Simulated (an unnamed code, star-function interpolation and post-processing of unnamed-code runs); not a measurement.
# Ten-year charge retention of electron traps in diamond and the equivalent bake

## Problem

A memory layer must keep its charge for years, but its maker can test it only for hours. Consider a model charge-trap layer of diamond in which electrons sit on several kinds of defects. The defects are present in equal numbers, and every level listed below starts with one electron. Disorder spreads each level into a Gaussian of width σ. The layer is stored at 300 K for ten years, and electrons leave only by thermal emission to the conduction band.

| quantity | symbol | value | unit | origin |
| --- | --- | --- | --- | --- |
| band gap at this level | E_g | 4.020 | eV | computed [1] |
| band gap | E_g^exp | 5.47 | eV | measured [2] |
| density-of-states mass of electrons | m^* | 1.44 | m₀ | computed [3] |
| capture cross-section | σ_c | 1×10⁻¹⁵ | cm² | assumed, of atomic size |
| Gaussian spread of each level in a disordered layer | σ | 0.12 | eV | chosen condition |
| temperature | T | 300 | K | chosen condition |
| time | t | 3.156×10⁸ | s | chosen condition |
| temperature of the bake | T_2 | 523 | K | chosen condition |

[1] Computed: unnamed code, plane-wave PAW DFT, PBEsol; total energies of defect supercells, corrected by the Ewald point-charge term and potential alignment at far atoms.

[2] Measured: "Enhanced Electron Emission Performance and Air‐Surface Stability in ScO‐Terminated Diamond for Thermionic Energy Converters" (2024, PubMed Central 11600692); Literature experimental gap used as input, no source or temperature given; indirect gap of diamond.

[3] Computed: star-function interpolation and post-processing of unnamed-code runs, DFT r2SCAN, scalar-relativistic, plane waves, PAW; PAW set soft_1.

Constants: k_B = 8.6173×10⁻⁵ eV/K; m_0 = 9.1094×10⁻³¹ kg; k_B = 1.3806×10⁻²³ J/K; h = 6.6261×10⁻³⁴ J s.

The depths E_t below the conduction edge are computed for isolated defects in the crystal. Starting structures of one or more of the runs came from the Crystallography Open Database.

Equilibrium levels and their depth E_t from the conduction edge (computed: unnamed code, plane-wave PAW DFT, PBEsol; total energies of defect supercells, corrected by the Ewald point-charge term and potential alignment at far atoms):

| defect | level | sites in the cell | E_t (eV) |
| --- | --- | --- | --- |
| Ta_C | (0/−1) | 128 | 0.638 |
| H_i | (0/−1) | 128 | 0.728 |
| Cu_i | (+1/0) | 128 | 1.288 |
| Ag_C | (0/−1) | 128 | 1.467 |
| Ta_C | (+1/0) | 128 | 1.799 |
| N_i | (0/−1) | 128 | 2.133 |
| N_i | (+1/0) | 128 | 2.402 |

1. Derive the emission rate and find the depth that separates emptied from filled traps.
2. Find the share of charge left, and the loss per further decade of time.
3. Find how long a bake at 523 K must last to stand for the storage.
4. Compare the share with the full integral over depths, and judge how far it can be trusted for diamond.

## Emission rate from detailed balance

In equilibrium a level of occupation p captures as many electrons as it emits:

e p = σ_c v_th n (1 − p)

With the Fermi level μ, the band edge E_c and a degeneracy ratio of one,

p/(1 − p) = exp[(μ − E_c + E_t)/k_BT], n = N exp[(μ − E_c)/k_BT]

The Fermi level cancels:

e = ν exp(−E_t/k_BT), ν = σ_c v_th N

N is the parabolic density of states summed with the Boltzmann factor:

N = [4π(2m\*)^(3/2)/h³] ∫₀^∞ √ε exp(−ε/k_BT) dε

The integral is (√π/2)(k_BT)^(3/2), so

N = 2(2πm\*k_BT/h²)^(3/2)

The numbers at 300 K, with factors of 100 and 10⁻⁶ to change metres to centimetres, are:

k_BT = 8.6173×10⁻⁵ eV/K × 300 K = 0.02585 eV

v_th = √(3k_BT/m\*) = √(1.243×10⁻²⁰ J / 1.312×10⁻³⁰ kg) × 100 = 9.73×10⁶ cm/s

N = 2 × [3.414×10⁻⁵⁰ / (6.6261×10⁻³⁴)²]^(3/2) × 10⁻⁶ = 4.34×10¹⁹ cm⁻³

ν = 1×10⁻¹⁵ cm² × 9.73×10⁶ cm/s × 4.34×10¹⁹ cm⁻³ = 4.22×10¹¹ s⁻¹

## The demarcation energy

Without retrapping, an electron survives with probability

S = exp(−et) = exp[−exp(−x)], x = (E − E_d)/k_BT, E_d = k_BT ln(νt)

S rises from zero to one within a few k_BT. At E_d itself it is 1/e, so the centre of the step lies deeper. With u = exp(−x), the mean position is

∫ x (dS/dx) dx = −∫₀^∞ ln u exp(−u) du = γ = 0.577

The second moment, ∫₀^∞ (ln u)² exp(−u) du = γ² + π²/6, gives the step a variance of (π²/6)(k_BT)².

E_d = 0.02585 eV × ln(4.22×10¹¹ s⁻¹ × 3.156×10⁸ s) = 1.198 eV

E_d′ = E_d + γk_BT = 1.198 + 0.577 × 0.02585 = 1.213 eV

## The share left

Replacing S by a sharp step at E leaves the part of each Gaussian deeper than E:

F(E) = ∫_E^∞ g(E′) dE′ = ½ erfc[(E − E_t)/(√2σ)]

For the copper interstitial and the step at E_d, the argument is (1.198 − 1.288)/(√2 × 0.12) ≈ −0.53, which gives 0.773. Without an erfc key, use erfc(z) = 1 − erf(z) and the series

erf(z) = (2/√π)(z − z³/3 + z⁵/10 − z⁷/42 + …)

with more terms for larger arguments.

Share left on each level by the sharp step (½ erfc[(E − E_t)/√2σ]):

| E_t (eV) | step at E_d | step at E_d′ |
| --- | --- | --- |
| 0.638 | 0 | 0 |
| 0.728 | 0 | 0 |
| 1.288 | 0.773 | 0.734 |
| 1.467 | 0.988 | 0.983 |
| 1.799 | 1.000 | 1.000 |
| 2.133 | 1.000 | 1.000 |
| 2.402 | 1.000 | 1.000 |

The means over the seven levels are

f = (0 + 0 + 0.773 + 0.988 + 1.000 + 1.000 + 1.000)/7 = 0.680

f′ = (0 + 0 + 0.734 + 0.983 + 1.000 + 1.000 + 1.000)/7 = 0.674

A tenfold longer time moves the step by k_BT ln 10. The loss per decade is this shift times the density of levels at the step. The mean of the seven normalised Gaussians at E_d′ is about 0.44 eV⁻¹, mostly from the copper level:

s₁₀ = 100 × ln 10 × 0.02585 eV × 0.44 eV⁻¹ = 2.6 % of the initial charge

Since ν and t enter only as a product, a tenfold larger capture cross-section costs the same. This matters for copper: its (+1/0) level leaves a positive centre when emptied, which attracts electrons and may have a cross-section well above atomic size.

## The equivalent bake

Two anneals reach the same demarcation energy if k_BT ln(νt) is equal. Since v_th ∝ T^(1/2) and N ∝ T^(3/2), ν grows as T²:

t₂ = exp(E_d/k_BT₂) / [ν(T₂/T)²]

t₂ = 3.502×10¹¹ / (4.22×10¹¹ s⁻¹ × 3.039) = 0.27 s

The rule matches E_d, where survival is 1/e. The centre of the step lies γk_B(T₂ − T), about 0.01 eV, deeper in the bake than in storage; matching the centres instead would shorten the bake by about a fifth.

Such a short bake is impractical in an oven. An hour at 523 K would move the demarcation energy roughly 0.4 eV too deep, so a practical test needs a lower temperature.

| step | symbol | value | unit |
| --- | --- | --- | --- |
| thermal energy | k_BT | 0.02585 | eV |
| thermal velocity | v_th | 9.73×10⁶ | cm/s |
| effective density of states | N | 4.34×10¹⁹ | cm⁻³ |
| attempt frequency | ν | 4.22×10¹¹ | 1/s |
| demarcation energy | E_d | 1.198 | eV |
| with Euler's shift | E_d' | 1.213 | eV |
| share left, step at E_d | f | 0.680 | – |
| share left, step at E_d′ | f' | 0.674 | – |
| loss a decade of time | s_10 | 2.6 | % of the initial charge |
| time at T₂ that empties the same traps | t_2 | 0.27 | s |

## The step against the full integral

The reference integrates each Gaussian times S numerically and averages over the levels. It can be repeated on an energy grid fine against k_BT and reaching several σ to either side of each level.

| quantity | estimate | reference | unit | estimate less reference |
| --- | --- | --- | --- | --- |
| share left: step at E_d against the full integral | 0.680 | 0.672 (a) | – | +0.0080 |
| share left: step at E_d′ | 0.674 | 0.672 (a) | – | +0.0020 |

(a) Numerical integral of each Gaussian times exp(−νt e^(−E/kT)), averaged over the levels.

The full integral leaves 0.672 of the charge. The step at E_d is too high by 0.0080, and Euler's shift removes most of this. The small remainder has the sign expected from the step's width. Integration by parts turns the full integral into an average of F over the step:

∫ g S dE = ∫ F (dS/dE) dE ≈ F(E_d′) − (π²/12)(k_BT)² g′(E_d′)

The copper and silver levels, which dominate here, lie deeper than E_d′. Their density therefore rises with depth at the step, g′ is positive, and the width lowers the share.

The average is a lenient test, because five of the seven levels are almost wholly empty or full with either step. Moving the step from E_d to E_d′ changes the copper share by 0.039 but the mean by only 0.006. Depths, spread and ν are common to both sides, so their errors are not tested.

## What this says about diamond

The depths are the weak point. The computed gap is 1.45 eV smaller than the measured one, and semilocal functionals also spread defect states too widely. If the missing gap opens between a level and the conduction edge, the trap is deeper than listed. The two shallowest levels are only roughly 0.6 and 0.5 eV shallower than E_d′, so less than half of the missing gap would bring them to it. The layer could then keep much more than two thirds of its charge. Copper, only about 0.08 eV deeper than E_d′, could change sides with a modest error either way.

The share also belongs to this list of levels: it is a selection, and the same defects have others. Tunnelling or a field would speed the loss, while retrapping or a capture barrier would slow it.

The bake time is less exposed, because no trap depth enters it. At fixed temperatures it varies as ν^(T/T₂ − 1), so a tenfold error in ν changes it by a factor of somewhat under three. The mass is a smaller doubt. Diamond's conduction band has several valleys, and a mass that counts all their states is too heavy for the thermal speed; this would raise E_d by less than k_BT.

For the model as stated, about two thirds of the charge remains after ten years, and 0.27 s at 523 K stands for that storage.

## A neighbouring quantity

The same emission rate gives the current released when the filled layer is heated at a steady rate. The temperature of a current peak depends on both depth and ν. Repeating the run at another heating rate would help to separate them, and so test the assumed capture cross-section as well as the computed depths.

Wall times in the study that this comes from, which may hold more runs than are used here (unnamed code):

| run | level | formula | atoms | charge | k-mesh | cutoff | dense mesh | hardware | runs | wall time |
| --- | --- | --- | --- | --- | --- | --- | --- | --- | --- | --- |
| relaxation of atoms | PBEsol | various | 128 to 129 | -2 to +1 | 1×1×1 | 420 eV | – | 4 threads of Arm Neoverse V1, shared host | 15 | 94 s to 6.4 min each |
| relaxation of atoms | PBEsol, spin-polarised | various | 128 to 129 | -1 to +2 | 1×1×1 | 420 eV | – | 4 threads of Arm Neoverse V1, shared host | 26 | 3.2 to 19 min each |
| relaxation of atoms and bands | PBEsol | C | 2 | 0 | 4×4×4 | 420 eV | – | 4 threads of Arm Neoverse V1, shared host | 10 | 0.62 to 0.76 s each |
| SCF, from a saved state | PBEsol | various | 128 to 129 | -2 to +1 | 2×2×2 | 420 eV | – | 4 threads of Arm Neoverse V1, shared host | 25 | 87 s to 2.9 min each |
| SCF, from a saved state | PBEsol, spin-polarised | various | 128 to 129 | 0 | 2×2×2 | 420 eV | – | 4 threads of Arm Neoverse V1, shared host | 16 | 3.5 to 7.5 min each |
| SCF and fields at the nuclei, from a saved state | PBEsol, spin-polarised | various | 128 to 129 | -1 to +2 | 2×2×2 | 420 eV | – | 4 threads of Arm Neoverse V1, shared host | 25 | 3.5 to 7 min each |
| SCF and bands | PBEsol | C | 2 | 0 | 8×8×8 | 420 eV | – | 4 threads of Arm Neoverse V1, shared host | 10 | 0.63 to 0.79 s each |
| place-levels (post-processing) | PBEsol | various | 128 to 129 | 0 | – | – | – | 4 threads of Arm Neoverse V1, shared host | 10 | 0.34 to 1.1 s each |
| relaxation of atoms | PBEsol | various | 128 to 129 | -1 to +2 | 1×1×1 | 420 eV | – | 4 threads of Arm Neoverse V2, shared host | 10 | 88 s to 5.1 min each |
| relaxation of atoms | PBEsol, spin-polarised | various | 128 to 129 | -1 to +1 | 1×1×1 | 420 eV | – | 4 threads of Arm Neoverse V2, shared host | 12 | 2.4 to 20 min each |
| relaxation of atoms and bands | PBEsol | C | 2 | 0 | 4×4×4 | 420 eV | – | 4 threads of Arm Neoverse V2, shared host | 6 | 0.5 to 0.66 s each |
| SCF, from a saved state | PBEsol | various | 128 to 129 | -1 to +2 | 2×2×2 | 420 eV | – | 4 threads of Arm Neoverse V2, shared host | 16 | 73 s to 2.1 min each |
| SCF, from a saved state | PBEsol, spin-polarised | HC128; AlSiC126; ScC127 | 128 to 129 | 0 | 2×2×2 | 420 eV | – | 4 threads of Arm Neoverse V2, shared host | 8 | 3 to 4.4 min each |
| SCF and fields at the nuclei, from a saved state | PBEsol, spin-polarised | various | 128 to 129 | -1 to +1 | 2×2×2 | 420 eV | – | 4 threads of Arm Neoverse V2, shared host | 12 | 2.9 to 4.4 min each |
| SCF and bands | PBEsol | C | 2 | 0 | 8×8×8 | 420 eV | – | 4 threads of Arm Neoverse V2, shared host | 6 | 0.48 to 0.56 s each |
| place-levels (post-processing) | PBEsol | various | 128 to 129 | 0 | – | – | – | 4 threads of Arm Neoverse V2, shared host | 6 | 0.42 to 0.77 s each |
| cell relaxation | PBEsol | C | 2 | 0 | 13×13×13 | 420 eV | – | 4 threads of Arm Neoverse V1, shared host | 1 | 1.3 s |
| DFPT phonons | PBEsol | C | 2 | 0 | 11×11×11 | 420 eV | – | 4 threads of Arm Neoverse V1, shared host | 1 | 5.4 s |
| SCF | PBEsol | C | 2 to 128 | 0 | 1×1×1 to 13×13×13 | 420 eV | – | 4 threads of Arm Neoverse V1, shared host | 2 | 0.29 to 5.6 s each |
| SCF | r2SCAN | C | 128 | 0 | 2×2×2 | 500 eV | – | 4 threads of Arm Neoverse V1, shared host | 1 | 31 s |
| SCF and bands | r2SCAN | C | 2 | 0 | 13×13×13 | 500 eV | – | 4 threads of Arm Neoverse V1, shared host | 1 | 1.5 s |
| cell relaxation | PBEsol | various | 1 to 2 | 0 | 9×9×9 to 18×18×18 | 420 eV | – | 2 threads of Arm Neoverse V2, shared host | 13 | 1.6 to 17 s each |
| relaxation of atoms | PBEsol | H; N | 2 | 0 | 1×1×1 | 420 eV | – | 2 threads of Arm Neoverse V2, shared host | 2 | 4.5 to 9.5 s each |
| cell relaxation | r2SCAN | C | 2 | 0 | 8×8×8 | 500 eV | – | 4 threads of Intel Xeon Platinum 8559C (Emerald Rapids), shared host | 2 | 0.63 to 0.84 s each |
| SCF | r2SCAN | C | 2 | 0 | 8×8×8 | 500 eV | – | 4 threads of Intel Xeon Platinum 8559C (Emerald Rapids), shared host | 1 | 0.32 s |
| SCF, dense-mesh levels and bands, from a saved state | r2SCAN | C | 2 | 0 | 8×8×8 | 500 eV | 16×16×16 | 4 threads of Intel Xeon Platinum 8559C (Emerald Rapids), shared host | 1 | 0.52 s |
| cell relaxation | PBEsol, spin-polarised | Cr | 2 | 0 | 13×13×13 | 420 eV | – | 2 threads of Arm Neoverse V2, overloaded host | 1 | 27 s |
| cell relaxation | PBEsol, spin-polarised | Ni | 1 | 0 | 19×19×19 | 420 eV | – | 2 threads of Arm Neoverse V2, shared host | 1 | 19 s |

Each time is that of one step. Some steps read the files of earlier runs, which need not all be listed here.
